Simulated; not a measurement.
## TaN (Fm-3m): stress along the axis against strain, fitted and tested on a withheld row

System: TaN (Fm-3m), 1 N and 1 Ta in the cell. From the study “TaN (Fm-3m) under uniaxial strain along [001]”.

Method: DFT LDA, scalar-relativistic, plane waves, PAW; PAW set soft_1. Settings shared by all rows: cutoff 420 eV, 16×16×16 k-mesh. Spin-orbit coupling is left out, which can matter for the heavy elements here. The PAW files were made for PBE; the program adapts parts of them to the functional of the run, but their partial waves stay those of PBE, an approximation that was not tested in this session. Only the zone centre was solved, so an instability at another wavevector cannot show here.

Stress is positive in compression; energies are extrapolated to zero smearing, and E0 is that at rest; the edges not held and the atoms are relaxed in each cell; all runs use 16×16×16 k points and Methfessel-Paxton smearing of 0.2 eV.

Computed values, one withheld:

```tsv
strain (%)	stress along the axis (GPa)
-4	?
-3	27.55
-2	16.68
-1	7.64
0	0.00
1	-6.95
2	-13.20
3	-18.28
4	-22.01
```

**Question.** Fit the rows given and predict the stress along the axis at strain = -4 %.

**Law.** Hooke's law makes the stress proportional to the strain at first, and higher-order elasticity bends the line, so a cubic is fitted; stress is positive in compression. In symbols, σ = c0 + c1 x + c2 x² + c3 x³, x in %, with stress along the axis in GPa.

**Fit.** Least squares on 8 rows gives c0 = -0.25071, c1 = -7.4497, c2 = 0.54786 and c3 = -0.013611.

```tsv
strain (%)	computed	fit	computed − fit
-3	27.55	27.397	0.153
-2	16.68	16.949	-0.269
-1	7.64	7.760	-0.120
0	0.00	-0.251	0.251
1	-6.95	-7.166	0.216
2	-13.20	-13.068	-0.132
3	-18.28	-18.037	-0.243
4	-22.01	-22.155	0.145
```

The slope at zero strain gives a Young’s modulus of −100 c1 = 745 GPa along [001].

**Prediction.** At strain = -4 % the law predicts 39.185 GPa. The computed value is 39.74 GPa, 0.555 above the prediction (1.4 % of it). The row lies beyond the fitted rows, so this is an extrapolation. The miss is 2.8 times the rms residual of the fit, 0.199.

Wall times in the study that this comes from, which may hold more runs than are used here (LDA, TaN, 2 atoms, k-mesh 16×16×16, cutoff 420 eV), all on 4 threads of Arm Neoverse V1, shared host:

| run | runs | wall time |
| --- | --- | --- |
| cell relaxation | 10 | 3.3 to 10 s each |
| DFPT phonons | 9 | 8.4 to 21 s each |

[Logs are printed without paths, hosts, clocks, repeated set-up lines and the standing remarks that a program may print on its own settings, such as how far it seeks lower states.]

[Hosts, paths, dates, database ids (printed as entryN), source tags and the programs' standing remarks are cut or masked in the printed files.]
